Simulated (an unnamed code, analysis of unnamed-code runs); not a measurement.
# Capture and optical transitions at V_O in MgO (Fm-3m) (+1/0), part 2 of 2

Aim: the energy curves of two charge states of V_O in MgO (Fm-3m) along the line between their structures, and what follows for transitions and capture. Model: a cell of 54 host atoms with 1 O taken out, both states relaxed beforehand.

unnamed code; plane-wave PAW DFT, PBEsol; two charge states of a defect supercell on the line between their minima, with what follows for optical transitions and capture.

So far. Step 4 (The curves put together): ΔQ = 1.072 amu½ Å, ΔR = 0.227 Å, so the mode's mass is 22.4 amu. Step 7 (The coupling): The largest couplings of the defect level to single states of the window: c1 (+3.06 eV) 0.29, c2 (+4.75 eV) 7.5e-5, c4 (+4.75 eV) 4.6e-5, c3 (+4.75 eV) 2.6e-5, v2 (-2.11 eV) 1.8e-5.

## (8) Masses of the carriers

A charged centre draws or repels the carrier, by a factor that depends on its mass.

masses/input.yaml

```yaml
crystal:
  lattice:
    - [0.0, 2.1074328457, 2.1074328457]
    - [2.1074328457, 0.0, 2.1074328457]
    - [2.1074328457, 2.1074328457, 0.0]
  atoms:
    - { symbol: Mg, position: [0.0, 0.0, 0.0] }
    - { symbol: O, position: [0.5, 0.5, 0.5] }
basis:
  ecutwfc: 420
  xc_grid: 2
hamiltonian:
  xc: pbesol
  pseudopotentials: { kind: paw, paw: { folder: soft_1 }, xc_functional: pbe }
kpoints:
  mp_grid: { grid: [11, 11, 11] }
scf:
  occupations: { method: fixed }
  n_extra_bands: 6
  self_checks: high
output:
  eigenstates:
    kpoints:
      - [0.0, 0.0, 0.0]
      - [0.0, 0.01006225, 0.01006225]
      - [0.0, -0.01006225, -0.01006225]
      - [0.01006225, 0.0, 0.01006225]
      - [-0.01006225, 0.0, -0.01006225]
      - [0.01006225, 0.01006225, 0.0]
      - [-0.01006225, -0.01006225, 0.0]
      - [0.0, 0.0, 0.0]
      - [0.0, 0.01006225, 0.01006225]
      - [0.0, -0.01006225, -0.01006225]
      - [0.01006225, 0.0, 0.01006225]
      - [-0.01006225, 0.0, -0.01006225]
      - [0.01006225, 0.01006225, 0.0]
      - [-0.01006225, -0.01006225, 0.0]
checkpoint:
  read: "../edges.run"
```

Run with:

```bash
> dft run input.yaml --threads 4 --pin off --max-ram 11304MiB --backend cpu --events-out ev --progress --plain --runs-dir out
```

Run time: 0.41 s. Hardware: 4 threads of Arm Neoverse V1, shared host; peak memory 0.24 GiB; 1 s of CPU time.

Second differences of the edge levels at 0.03 Å⁻¹, averaged as inverse masses over directions and degenerate bands, give 0.34 mₑ for electrons and 0.84 mₑ for holes (no spin–orbit coupling). They enter the Sommerfeld factor and the thermal velocity alone.

## (9) Capture of an electron, charge +1 to 0

The curves, the energy released (gap less level) and the coupling give the rate of capture by emission of many phonons. The lines are broadened by 0.8 of the final state's quantum from a parabola through all points (the command fits its own curves, starred points included); the degeneracy counts equivalent final structures from the two point groups.

cc1.electron.yaml

```yaml
curves:
  runs:
    initial: [cc1.qp1_M1.lm0.6.run, cc1.qp1_M1.lm0.3.run, cc1.qp1_M1.l0.run, cc1.qp1_M1.l0.33.run, cc1.qp1_M1.l0.67.run, cc1.qp1_M1.l1.run, cc1.qp1_M1.l1.3.run, cc1.qp1_M1.l1.6.run]
    final: [cc1.q0.lm0.6.run, cc1.q0.lm0.3.run, cc1.q0.l0.run, cc1.q0.l0.33.run, cc1.q0.l0.67.run, cc1.q0.l1.run, cc1.q0.l1.3.run, cc1.q0.l1.6.run]
energy_released: "2.040 eV"
coupling: 0.285
coupling_at: final
degeneracy: 1
carrier:
  effective_mass: 0.342
  charge_ratio: -1
  epsilon: 10.37
temperatures: [77, 100, 150, 300, 600, 700]
broadening: "43.2 meV"
```

Run with:

```bash
> dft capture-carriers cc1.electron.yaml
```

It took 0.34 s on 4 threads.

The same call with one choice changed, at 300 K:

| change | C (cm³/s) | ratio to the first |
| --- | --- | --- |
| none | 2.06e-20 | 1 |
| 2.440 eV released, off the level's value on purpose (wrong on purpose) | 8.28e-28 | 4.0e-8 |
| a broadening of 1.2 phonon quanta | 1.00e-19 | 4.9 |
| the coupling taken at the initial minimum (wrong on purpose) | 1.09e-20 | 0.53 |

With curves fitted to degree 4 the command refused:

```text
Error: invalid value for `curves`: the initial curve: the fitted polynomial of degree 4 falls without bound. Take an even degree from 2, another one if this is even, or add points further out
```

## (10) Capture of a hole, charge 0 to +1

The curves, the energy released (the level) and the coupling give the rate of capture by emission of many phonons. The lines are broadened by 0.8 of the final state's quantum from a parabola through all points (the command fits its own curves, starred points included); the degeneracy counts equivalent final structures from the two point groups.

cc1.hole.yaml

```yaml
curves:
  runs:
    initial: [cc1.q0.lm0.6.run, cc1.q0.lm0.3.run, cc1.q0.l0.run, cc1.q0.l0.33.run, cc1.q0.l0.67.run, cc1.q0.l1.run, cc1.q0.l1.3.run, cc1.q0.l1.6.run]
    final: [cc1.qp1_M1.lm0.6.run, cc1.qp1_M1.lm0.3.run, cc1.qp1_M1.l0.run, cc1.qp1_M1.l0.33.run, cc1.qp1_M1.l0.67.run, cc1.qp1_M1.l1.run, cc1.qp1_M1.l1.3.run, cc1.qp1_M1.l1.6.run]
energy_released: "2.581 eV"
coupling: 1.2e-05
coupling_at: initial
degeneracy: 1
carrier:
  effective_mass: 0.84
  charge_ratio: 0
  epsilon: 10.37
temperatures: [100, 200, 250, 300, 500, 700]
broadening: "47.2 meV"
```

Run with:

```bash
> dft capture-carriers cc1.hole.yaml
```

It took 0.34 s on 4 threads.

With curves fitted to degree 4 the command refused:

```text
Error: invalid value for `curves`: the initial curve: the fitted polynomial of degree 4 falls without bound. Take an even degree from 2, another one if this is even, or add points further out
```

## (11) Results

| Quantity | Value |
| --- | --- |
| level (plus 1/0) above the valence top | 2.58 eV |
| ΔQ | 1.07 amu½ Å |
| relaxation energy of charge plus 1 | 0.48 eV |
| relaxation energy of charge 0 | 0.41 eV |
| effective phonon of charge 0 | 54 meV |
| Huang–Rhys factor of charge 0 | 7.6 |
| vertical level, plus 1 to 0 | 2.96 eV above the valence top |
| vertical level, 0 to plus 1 | 1.07 eV above the valence top |
| coupling to the filled band states v2 v3 v4 | 1.2e-5 eV amu⁻½ Å⁻¹ |
| coupling to the empty band states c1 | 0.29 eV amu⁻½ Å⁻¹ |

What this shows: A change of charge +1/0 moves the atoms by ΔQ = 1.07 amu½ Å and the cell's lattice takes up 0.48 eV (charge +1) and 0.41 eV (charge 0). From the lower to the upper state's minimum the largest moves are about 0.08 Å, by 6 Mg atoms, 2.1 Å from the defect's centre. From the cell's curves alone, an electron falling from the conduction bottom emits at 1.63 eV, and lifting it back takes 2.52 eV. For +1 to 0, the corrected one-particle levels (2.33 and 3.76 eV) miss the vertical level from total energies (2.96 eV) by up to 0.80 eV; PBEsol's curvature in the occupation and the error of the finite-size corrections both go into that miss. For 0 to +1, the corrected one-particle levels (2.02 and 0.32 eV) miss the vertical level from total energies (1.07 eV) by up to 0.95 eV; PBEsol's curvature in the occupation and the error of the finite-size corrections both go into that miss. At the zone centre alone the level lies at 2.06 eV, against 2.58 eV on the finer mesh; the vertical levels belong to the first, so they are off by about as much. The electron coefficient changes by a factor of 4.9 with a broadening of 1.2 phonon quanta. Capture of an electron releases 2.04 eV, and the run prints C = 2.1e-20 cm³/s at 300 K. It leaves out the ions beyond the cell, which in this polar host take up energy too and can raise a small rate by many orders of magnitude, so no verdict rests on it. Along this line the defect level barely couples to the filled band states taken, so the printed hole coefficient (1.9e-27 cm³/s at 300 K) isn't taken as a result: other states of the band, or modes off this line, can couple more. The band states that the cell holds at the zone centre lie 0.55 eV farther apart than the gap, either because an edge doesn't fold onto this point or because the defect and the small cell push them apart; a coupling or rate may be that of a state off the edge. One coordinate stands for all modes. Where the curves cross high up or not at all, a rate falls steeply with the energy released, so the functional's gap error can move it by orders of magnitude. Ions beyond the cell can't answer the change of charge, so relaxation energies and S on the line, which come from uncorrected cell energies, are too small in ionic hosts, in small cells by a factor that can pass two. The runs told in this session's steps took 2.9 min of wall time together, on 4 threads. What this leaves open: sampling at the zone centre alone can move energies of charged and open-shell states by tenths of an eV or more in cells of this size; the images are only 8.9 Å apart; PBEsol makes the gap too small and tends to spread out bound carriers.

[Logs are printed without paths, hosts, clocks, repeated set-up lines and the standing remarks that a program may print on its own settings, such as how far it seeks lower states.]

[Hosts, paths, dates, database ids (printed as entryN), source tags and the programs' standing remarks are cut or masked in the printed files.]

[For some hosts the program warned that the k-mesh of the response run may be too coarse for force constants and the static dielectric constant; such warnings are not shown here.]
